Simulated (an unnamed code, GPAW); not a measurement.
# Polarisability and absorbance of two-dimensional SnS2 (model structure)

Wanted: the polarisability per area and the absorbance of a SnS2 (model structure) sheet. The cell was made here by substitution or stacking, whether or not such a phase is known. The cell is first relaxed with the unnamed code.

Method: DFT, revPBE, plane-wave PAW (GPAW data sets), scalar-relativistic, RPA, optical limit, in GPAW 26.7.0.

### 1. The starting structure

The cell holds 3 atoms: 1 Sn and 2 S. Cell: a = 3.250 Å, b = 3.250 Å, c = 29.124 Å, α = 90.0°, β = 90.0°, γ = 60.0°. All Ti replaced by Sn in a single layer of TiS2. Vacuum lies along c. The height across the vacuum is the one that the program set for its solve, not the one typed.

### 2. Relaxation

The structure was built or cut out here, so it is relaxed before any spectrum is computed.

This step: DFT, revPBE, plane-wave PAW, default files, scalar-relativistic, relaxation (unnamed code).

File input.yaml:

```yaml
crystal:
  lattice:
    - [3.2495790514, -8.0e-10, 0.0]
    - [1.62491352, 2.8141464184, 0.0]
    - [0.0, 0.0, 18.80506101]
  atoms:
    - { symbol: Sn, position: [0.0, 0.0, 0.5000806] }
    - { symbol: S, position: [0.33278501, 0.33278501, 0.57077285] }
    - { symbol: S, position: [0.66604039, 0.66604039, 0.42922715] }
  periodic: [true, true, false]
kpoints:
  mp_grid: { grid: [8, 8, 1] }
scf:
  occupations: { method: fermi_dirac, width: 0.05 }
hamiltonian:
  xc: revpbe
output:
  forces: true
  stress: true
relax:
  f_tol: 0.02
  max_steps: 50
  cell: {}
```

Launch:

```bash
dft run input.yaml --threads 1 --pin off --max-ram 4096MiB --backend cpu --events-out ev --progress --plain --runs-dir out
```

Numbers of over 12 decimals in the logs are rounded to 6 here.

Log:

```text
Warning: crystal.periodic: the lattice vector that does not repeat stood 0.000° off the slab's normal, 18.805 Å along it as the deck builds it. The run solves the slab on a vector along the normal, 29.124 Å long, with every atom where it was (on the deck's vector they left 16.14 Å outside them, and the widest stretch free of ions among them is 1.33 Å). A fractional position that the run reports is one of the run's ce [...]
crystal.periodic: the lattice vector that does not repeat stood 0.000° off the slab's normal, 18.805 Å along it as the deck builds it. The run solves the slab on a vector along the normal, 29.124 Å long, with every atom where it was (on the deck's vector they left 16.14 Å outside them, and the widest stretch free of ions among them is 1.33 Å). A fractional position that the run reports is one of the run's cell, which [...]
Engine: dft, aarch64-unknown-linux-gnu
Pseudopotentials: kind: paw
Pseudopotential: Sn, paw, valence charge 14, recommended cutoff 420 eV (normal), Sn.paw
Pseudopotential: S, paw, valence charge 6, recommended cutoff 420 eV (normal), S.paw
Functional definition: revPBE
  parameter kappa = 1.245
  parameter beta = 0.066725
  exchange = pbe_x(kappa = kappa, mu = beta*pi^2/3)
  correlation = pbe_c(beta = beta)
Crystal: 3 atoms, lattice volume = 266.329 Å³
Basis set: ecut = 420 eV, 5317 PW (Γ), exchange–correlation on 48×48×400 points (8 copies of the dense FFT grid, shifted against one another)
Bands: 17, of which v1, the nominal top of the filled ones, is band 13 counted from 1 (12 counted from 0)
Symmetry: 2 space group operations
Space group: Cm (ITA 8), of the structure as read, at distance tolerance 6.4e-5 Å
k-points: 21 of 64 (time reversal used)
Non-local potential: Sn, projectors of the file, l = 0: 2, l = 1: 2, l = 2: 2, l = 3: 2
Non-local potential: S, projectors of the file, l = 0: 2, l = 1: 2, l = 2: 2
PAW form: soft (Blöchl's): semilocal exchange-correlation on the pseudo side does not see the compensation charge
PAW frozen core: Sn, regenerated for the run's functional, and the local potential with it (the file was generated under x = pbe(κ = 0.804, μ = 0.219515), c = pbe(β = 0.066725))
PAW frozen core: S, regenerated for the run's functional, and the local potential with it (the file was generated under x = pbe(κ = 0.804, μ = 0.219515), c = pbe(β = 0.066725))
PAW one-centre angular grid: Sn, 590 points (default); XC on 64 Gauss nodes
PAW one-centre angular grid: S, 110 points (default); XC on 64 Gauss nodes
Initial density: superposition of atomic densities (neutral atoms: chi_scale 0, normalization atom), corrected by the library's trained network
Initial wavefunctions: pseudopotential atomic-orbital guess
Functional: x = revpbe(κ = 1.245, μ = 0.219515), c = pbe(β = 0.066725)
SCF iter   1: F=—  HF=-7837.416289 eV  |F-HF|=—  |Δ(HF+E_count)|=         —  Δρ=1.46e-3  dr2=4.06e-3  ethr=1.77e-3  ⟨swp⟩=17.6  Hψ=4253  notcnv=0
preconditioner: auto → none  [insulator: Δε(μ)=2.123 eV  Ē_g=17.525 eV  σ=0.050 eV  W_gap=1.00  n_scr=16 (ndim 8)  ℏωp=11.6 eV  f_vac=0.775  D(μ)=0.00/eV (n_scr^D=0)  ε∞_Penn≈1.4]
SCF iter   2: F=—  HF=-7837.412877 eV  |F-HF|=—  |Δ(HF+E_count)|=   3.41e-3  Δρ=6.06e-4  dr2=8.63e-4  ethr=1.56e-5  ⟨swp⟩=3.9  Hψ=1337  notcnv=0
SCF iter   3: F=—  HF=-7837.414116 eV  |F-HF|=—  |Δ(HF+E_count)|=   1.24e-3  Δρ=2.84e-4  dr2=2.45e-4  ethr=3.32e-6  ⟨swp⟩=3.8  Hψ=860  notcnv=0
SCF iter   4: F=—  HF=-7837.414912 eV  |F-HF|=—  |Δ(HF+E_count)|=   7.96e-4  Δρ=1.51e-4  dr2=4.10e-4  ethr=9.42e-7  ⟨swp⟩=4.8  Hψ=1023  notcnv=0
SCF iter   5: F=—  HF=-7837.414914 eV  |F-HF|=—  |Δ(HF+E_count)|=   1.99e-6  Δρ=7.19e-5  dr2=1.06e-4  ethr=9.42e-7  ⟨swp⟩=3.9  Hψ=779  notcnv=0
SCF iter   6: F=—  HF=-7837.414912 eV  |F-HF|=—  |Δ(HF+E_count)|=   1.47e-6  Δρ=3.48e-5  dr2=4.62e-6  ethr=4.09e-7  ⟨swp⟩=3.0  Hψ=551  notcnv=0
SCF iter   7: F=—  HF=-7837.414772 eV  |F-HF|=—  |Δ(HF+E_count)|=   1.41e-4  Δρ=1.57e-5  dr2=7.77e-7  ethr=1.78e-8  ⟨swp⟩=3.3  Hψ=915  notcnv=0
SCF iter   8: F=—  HF=-7837.414771 eV  |F-HF|=—  |Δ(HF+E_count)|=   4.61e-8  Δρ=9.13e-6  dr2=2.66e-7  ethr=2.99e-9  ⟨swp⟩=2.7  Hψ=699  notcnv=0
SCF iter   9: F=-7837.414771 eV  HF=-7837.414771 eV  |F-HF|=4.35e-9  |Δ(HF+E_count)|=   7.17e-8  Δρ=7.46e-7  dr2=2.73e-9  ethr=3.85e-10  ⟨swp⟩=8.2  Hψ=2006  notcnv=0
SCF 1 converged in 9 iterations: F = -7837.414771 eV  dr2 = 2.73e-9
  greatest PAW one-centre occupation: 0.994 electrons in one spin orbital (limit 2), on the Sn atom at site 0 (counted from 0), in its partial waves of l = 2
relax step   1: F+E_penalty+E_count = -7837.41477140 eV  Δ(F+E_penalty+E_count) = +0.000e0 eV  max|allowed force component| = 6.243e0 eV/Å  Δτ_max = 0.0000 Å  P = +36.714 N/m  Ω = 266.329 Å³  fix = [c, alpha, beta]  reactions: c +0.000 N/m; alpha +0.000, beta +0.000 N/m/rad  (9 SCF iters, dr2 threshold 1.00e-7 eV, accepted)
Crystal: 3 atoms, lattice volume = 278.705 Å³
Basis set: ecut = 420 eV, 5533 PW (Γ), exchange–correlation on 48×48×400 points (8 copies of the dense FFT grid, shifted against one another)
Initial density: handed on by an earlier stage of this run
Initial wavefunctions: those handed on with the density
iter 1 solved again at ethr=7.98e-4 eV; its pass at ethr=3.10e-3 eV (dr2=2.08e-1 eV) is discarded
SCF iter   1: F=—  HF=-7839.577843 eV  |F-HF|=—  |Δ(HF+E_count)|=         —  Δρ=6.58e-3  dr2=2.08e-1  ethr=7.98e-4  ⟨swp⟩=1.8  Hψ=3653  notcnv=0
preconditioner: auto → none  [insulator: Δε(μ)=1.462 eV  Ē_g=16.588 eV  σ=0.050 eV  W_gap=1.00  n_scr=16 (ndim 8)  ℏωp=11.3 eV  f_vac=0.762  D(μ)=0.00/eV (n_scr^D=0)  ε∞_Penn≈1.5]
SCF iter   2: F=—  HF=-7839.547003 eV  |F-HF|=—  |Δ(HF+E_count)|=   3.08e-2  Δρ=3.18e-3  dr2=9.76e-2  ethr=7.98e-4  ⟨swp⟩=5.0  Hψ=856  notcnv=0
SCF iter   3: F=—  HF=-7839.526021 eV  |F-HF|=—  |Δ(HF+E_count)|=   2.10e-2  Δρ=1.84e-3  dr2=1.08e-2  ethr=3.76e-4  ⟨swp⟩=3.7  Hψ=741  notcnv=0
SCF iter   4: F=—  HF=-7839.526170 eV  |F-HF|=—  |Δ(HF+E_count)|=   1.49e-4  Δρ=9.10e-4  dr2=1.32e-2  ethr=4.15e-5  ⟨swp⟩=3.5  Hψ=836  notcnv=0
SCF iter   5: F=—  HF=-7839.524864 eV  |F-HF|=—  |Δ(HF+E_count)|=   1.31e-3  Δρ=5.09e-4  dr2=1.09e-3  ethr=4.15e-5  ⟨swp⟩=3.1  Hψ=534  notcnv=0
SCF iter   6: F=—  HF=-7839.524926 eV  |F-HF|=—  |Δ(HF+E_count)|=   6.18e-5  Δρ=1.77e-4  dr2=1.28e-4  ethr=4.21e-6  ⟨swp⟩=2.8  Hψ=569  notcnv=0
SCF iter   7: F=—  HF=-7839.524903 eV  |F-HF|=—  |Δ(HF+E_count)|=   2.30e-5  Δρ=4.89e-5  dr2=1.21e-5  ethr=4.93e-7  ⟨swp⟩=3.6  Hψ=776  notcnv=0
SCF iter   8: F=—  HF=-7839.524902 eV  |F-HF|=—  |Δ(HF+E_count)|=   9.54e-7  Δρ=1.97e-5  dr2=2.57e-6  ethr=4.66e-8  ⟨swp⟩=2.8  Hψ=685  notcnv=0
[...]
SCF iter   4: F=—  HF=-7840.265387 eV  |F-HF|=—  |Δ(HF+E_count)|=   5.71e-4  Δρ=2.57e-4  dr2=5.49e-4  ethr=1.23e-5  ⟨swp⟩=2.7  Hψ=540  notcnv=0
SCF iter   5: F=—  HF=-7840.265524 eV  |F-HF|=—  |Δ(HF+E_count)|=   1.37e-4  Δρ=2.34e-4  dr2=1.35e-3  ethr=2.11e-6  ⟨swp⟩=3.6  Hψ=674  notcnv=0  recentre
SCF iter   6: F=—  HF=-7840.265388 eV  |F-HF|=—  |Δ(HF+E_count)|=   1.36e-4  Δρ=8.04e-5  dr2=2.41e-5  ethr=2.11e-6  ⟨swp⟩=2.1  Hψ=447  notcnv=0
SCF iter   7: F=—  HF=-7840.265336 eV  |F-HF|=—  |Δ(HF+E_count)|=   5.21e-5  Δρ=2.13e-5  dr2=2.12e-6  ethr=9.25e-8  ⟨swp⟩=4.0  Hψ=867  notcnv=0
SCF iter   8: F=-7840.265336 eV  HF=-7840.265336 eV  |F-HF|=9.54e-8  |Δ(HF+E_count)|=   1.84e-7  Δρ=5.98e-6  dr2=8.72e-8  ethr=1.15e-9  ⟨swp⟩=5.7  Hψ=2119  notcnv=0
SCF 3 converged in 8 iterations: F = -7840.265336 eV  dr2 = 8.72e-8
relax step   3: F+E_penalty+E_count = -7840.26533627 eV  Δ(F+E_penalty+E_count) = -7.404e-1 eV  max|allowed force component| = 7.219e-1 eV/Å  Δτ_max = 0.0197 Å  P = +8.876 N/m  Ω = 306.314 Å³  energy of the carried Pulay correction = -6.662e-3 eV  fix = [c, alpha, beta]  reactions: c +0.000 N/m; alpha -0.000, beta -0.000 N/m/rad  (8 SCF iters, dr2 threshold 3.00e-7 eV, accepted)
[...]
relax step   4: F+E_penalty+E_count = -7840.57901863 eV  Δ(F+E_penalty+E_count) = -3.137e-1 eV  max|allowed force component| = 1.881e-1 eV/Å  Δτ_max = 0.0146 Å  P = +2.422 N/m  Ω = 334.786 Å³  energy of the carried Pulay correction = -1.087e-2 eV  fix = [c, alpha, beta]  reactions: c +0.000 N/m; alpha +0.000, beta +0.000 N/m/rad  (8 SCF iters, dr2 threshold 3.00e-7 eV, accepted)
[...]
relax step   5: F+E_penalty+E_count = -7840.61172703 eV  Δ(F+E_penalty+E_count) = -3.271e-2 eV  max|allowed force component| = 3.688e-2 eV/Å  Δτ_max = 0.0078 Å  P = +0.454 N/m  Ω = 346.724 Å³  energy of the carried Pulay correction = -1.252e-2 eV  fix = [c, alpha, beta]  reactions: c +0.000 N/m; alpha +0.000, beta +0.000 N/m/rad  (7 SCF iters, dr2 threshold 3.00e-7 eV, accepted)
[...]
relax step   6: F+E_penalty+E_count = -7840.61272475 eV  Δ(F+E_penalty+E_count) = -9.977e-4 eV  max|allowed force component| = 2.292e-3 eV/Å  Δτ_max = 0.0015 Å  P = +0.003 N/m  Ω = 349.703 Å³  energy of the carried Pulay correction = -1.292e-2 eV  fix = [c, alpha, beta]  reactions: c +0.000 N/m; alpha +0.000, beta +0.000 N/m/rad  (6 SCF iters, dr2 threshold 3.00e-7 eV, accepted)
[...]
relax step   7: F+E_penalty+E_count = -7840.62609005 eV  Δ(F+E_penalty+E_count) = -1.337e-2 eV  max|allowed force component| = 9.440e-3 eV/Å  Δτ_max = 0.0000 Å  P = +0.115 N/m  Ω = 349.703 Å³  fix = [c, alpha, beta]  reactions: c +0.000 N/m; alpha +0.000, beta +0.000 N/m/rad  stress off target by 1.15e-1 N/m on what of the cell is left free  SCF on the basis re-selected at this cell (its energy is not comparable with the rows above)  (8 SCF iters)
[...]
relax step   8: F+E_penalty+E_count = -7840.62612639 eV  Δ(F+E_penalty+E_count) = -3.634e-5 eV  max|allowed force component| = 2.406e-2 eV/Å  Δτ_max = 0.0056 Å  P = +0.023 N/m  Ω = 350.941 Å³  energy of the carried Pulay correction = -6.464e-5 eV  fix = [c, alpha, beta]  reactions: c +0.000 N/m; alpha +0.000, beta +0.000 N/m/rad  (7 SCF iters, dr2 threshold 2.06e-8 eV, accepted)
[...]
relax step   9: F+E_penalty+E_count = -7840.62619369 eV  Δ(F+E_penalty+E_count) = -6.731e-5 eV  max|allowed force component| = 3.156e-4 eV/Å  Δτ_max = 0.0026 Å  P = -0.001 N/m  Ω = 350.813 Å³  energy of the carried Pulay correction = -5.794e-5 eV  fix = [c, alpha, beta]  reactions: c -0.000 N/m; alpha -0.000, beta -0.000 N/m/rad  (6 SCF iters, dr2 threshold 3.62e-8 eV, accepted)
iter 1 solved again at ethr=1.06e-6 eV; its pass at ethr=3.10e-3 eV (dr2=2.75e-4 eV) is discarded
SCF iter   1: F=—  HF=-7840.626311 eV  |F-HF|=—  |Δ(HF+E_count)|=         —  Δρ=2.79e-6  dr2=1.05e-8  ethr=1.06e-6  ⟨swp⟩=4.5  Hψ=4825  notcnv=0
eigensolver tolerance schedule: the retry pair's looser diagonalisation over-reported the residual by 26227.10 of it (diagonalisation noise at an unbounded share of the residual, at the tolerance the schedule requests for it); recorded, not acted on — ethr = c·dr2/N_el stays at c = 1.0e-1
SCF iter   2: F=—  HF=-7840.626260 eV  |F-HF|=—  |Δ(HF+E_count)|=   5.13e-5  Δρ=1.56e-6  dr2=1.59e-8  ethr=4.03e-11  ⟨swp⟩=6.1  Hψ=1456  notcnv=0
SCF iter   3: F=—  HF=-7840.626260 eV  |F-HF|=—  |Δ(HF+E_count)|=   1.49e-7  Δρ=1.14e-6  dr2=1.27e-8  ethr=4.03e-11  ⟨swp⟩=2.3  Hψ=478  notcnv=0
SCF iter   4: F=—  HF=-7840.626260 eV  |F-HF|=—  |Δ(HF+E_count)|=   1.29e-7  Δρ=7.77e-7  dr2=6.84e-10  ethr=4.03e-11  ⟨swp⟩=1.9  Hψ=379  notcnv=0
SCF iter   5: F=—  HF=-7840.626260 eV  |F-HF|=—  |Δ(HF+E_count)|=   2.23e-7  Δρ=3.87e-7  dr2=1.85e-10  ethr=2.63e-12  ⟨swp⟩=3.2  Hψ=745  notcnv=0
SCF iter   6: F=-7840.626261 eV  HF=-7840.626261 eV  |F-HF|=1.75e-8  |Δ(HF+E_count)|=   1.34e-7  Δρ=9.16e-8  dr2=1.66e-11  ethr=1.00e-12  ⟨swp⟩=7.8  Hψ=2504  notcnv=0
SCF 10 converged in 6 iterations: F = -7840.626261 eV  dr2 = 1.66e-11
relax step  10: F+E_penalty+E_count = -7840.62626064 eV  Δ(F+E_penalty+E_count) = -6.695e-5 eV  max|allowed force component| = 3.013e-4 eV/Å  Δτ_max = 0.0000 Å  P = -0.001 N/m  Ω = 350.813 Å³  fix = [c, alpha, beta]  reactions: c -0.000 N/m; alpha -0.000, beta -0.000 N/m/rad  stress off target by 1.27e-3 N/m on what of the cell is left free  SCF on the basis re-selected at this cell (its energy is not comparable with the rows above)  (6 SCF iters)
basis re-selected at this cell: Δ(F+E_penalty+E_count) = -6.695e-5 eV, ΔP = -0.000 N/m vs the last step (what re-selecting the basis moved, of the pressure what is left beyond the Pulay correction that the steps carried, after the strain that the cell walked since its last selection, with what the two solves' SCF thresholds leave and, on support functions, any second-order correction that the steps lacked; it is no m [...]
SCF converged after 6 iterations
Free energy (F): -7840.626261 eV
Harris-Foulkes:  -7840.626261 eV  (|F-HF|=1.75e-8)
Internal energy: -7840.626261 eV  (E = F + TS)
E sigma→0 (E₀):  -7840.626261 eV
Entropy (-TS):   -0.000000 eV (-0.000 meV/atom)
Fermi energy:    -5.958111 eV
--- Per-component energies (eV) ---
  E_band       = -456.810813
  E_kinetic    = 397.996892
  E_local      = -31510.431274  (includes V_loc(G=0)·N_el)
  E_nonlocal   = 25.643964
  E_hartree    = 15635.584649
  E_xc         = -574.506949
  E_vxc        = -266.752430  (∫ρ·V_xc dr)
  E_paw        = -5353.570405  (= ΣΔE_a)
  E_vpaw       = -374.437257  (= ΣTr[D̂ρ^β])
  E_aug_tail   = 0.000003  (compensation charges beyond the density's cutoff)
  E_ewald      = 13538.692870
  E_core_change = -0.036011  (= ΣΔE_core)
  E_smearing   = -0.000000  (= −TS)
  E_closure    = 0.000000  (closes the sum)
  Σ components = -7840.626261   (vs F -7840.626261, Δ=0.00e0)
--- Forces (eV/Å), atoms counted from 1 ---
  atom   1  Sn    -0.00000945    -0.00000545    -0.00001696
  atom   2  S      0.00000432     0.00000249     0.00030123
  atom   3  S      0.00000517     0.00000298    -0.00028462
  max |Σ_I F_I| component: 3.50e-7 eV/Å
--- 2D stress c σ (N/m, compression-positive) ---
       -0.001264       0.000005       0.000000
        0.000005      -0.001269      -0.000000
        0.000000      -0.000000      -0.000000
  P = ½ c Tr σ = -0.0013 N/m
--- Relaxed structure (8 steps of the walk, 8 accepted, 2 SCFs on fresh bases) ---
  F+E_penalty+E_count = -7840.62626064 eV   max|allowed force component| = 3.013e-4 eV/Å   (the final SCF, on the basis selected at the relaxed cell)
  cell:  # Å, volume = 350.8132 Å³
    - [3.729499, -8.250810435998053e-5, 0]
    - [1.864820, 3.229800, 0]
    - [0, 0, 29.123551]
  atoms:
    - { symbol: Sn, position: [-0.000391326, -0.000391326, 0.322867] }
    - { symbol: S, position: [0.332942, 0.332942, 0.373661] }
    - { symbol: S, position: [0.666275, 0.666275, 0.272074] }
```

Run time: 97 s. Hardware: 1 thread of Arm Neoverse V1, shared host; peak memory 0.48 GiB.

With the open boundary the program solves in a cell lengthened to 29.1 Å along the normal; volumes below are of that cell.

The steps of the relaxation:

| step | energy less that of the first step (eV) | largest force component (eV/Å) | volume (Å³) |
| --- | --- | --- | --- |
| 1 | 0.0000 | 6.2426 | 266.33 |
| 2 | -2.1101 | 1.3819 | 278.70 |
| 3 | -2.8506 | 0.7219 | 306.31 |
| 4 | -3.1642 | 0.1881 | 334.79 |
| 5 | -3.1970 | 0.0369 | 346.72 |
| 6 | -3.1980 | 0.0023 | 349.70 |
| 7* | -3.2113 | 0.0094 | 349.70 |
| 8 | -3.2114 | 0.0241 | 350.94 |
| 9 | -3.2114 | 0.0003 | 350.81 |
| 10* | -3.2115 | 0.0003 | 350.81 |

Relaxation steps marked * repeat the geometry before them on a plane-wave basis chosen anew for their cell, so energy and pressure can jump there.

The run keeps the 2 symmetry operations that it works with, so distortions that break them were not tested.

| cell as run | before | after | change |
| --- | --- | --- | --- |
| a (Å) | 3.250 | 3.729 | +14.8 % |
| b (Å) | 3.250 | 3.729 | +14.8 % |

The atoms that moved most (Å, along periodic axes as changes of fractional coordinates times the final cell, across vacuum about the mean position):

| atom | dx | dy | dz | length |
| --- | --- | --- | --- | --- |
| S2 | 0.001 | 0.001 | 0.149 | 0.149 |
| S3 | 0.001 | 0.001 | -0.148 | 0.148 |

Final coordinates:

```xyz
3
Lattice="3.7295 -0.0001 0.0000 1.8648 3.2298 0.0000 0.0000 0.0000 29.1236" Properties=species:S:1:pos:R:3
Sn   -0.0022   -0.0013    9.4030
S     1.8626    1.0753   10.8823
S     3.7274    2.1519    7.9237
```

The relaxation ends with a largest force component of 3.0e-4 eV/Å.

[end of part 1 of 2]

[Machine, clock and banner lines and Python warnings are left out of the logs.]

[Logs are printed without paths, hosts, clocks, repeated set-up lines and the standing remarks that a program may print on its own settings, such as how far it seeks lower states.]

[Hosts, paths, dates, database ids (printed as entryN), source tags and the programs' standing remarks are cut or masked in the printed files.]
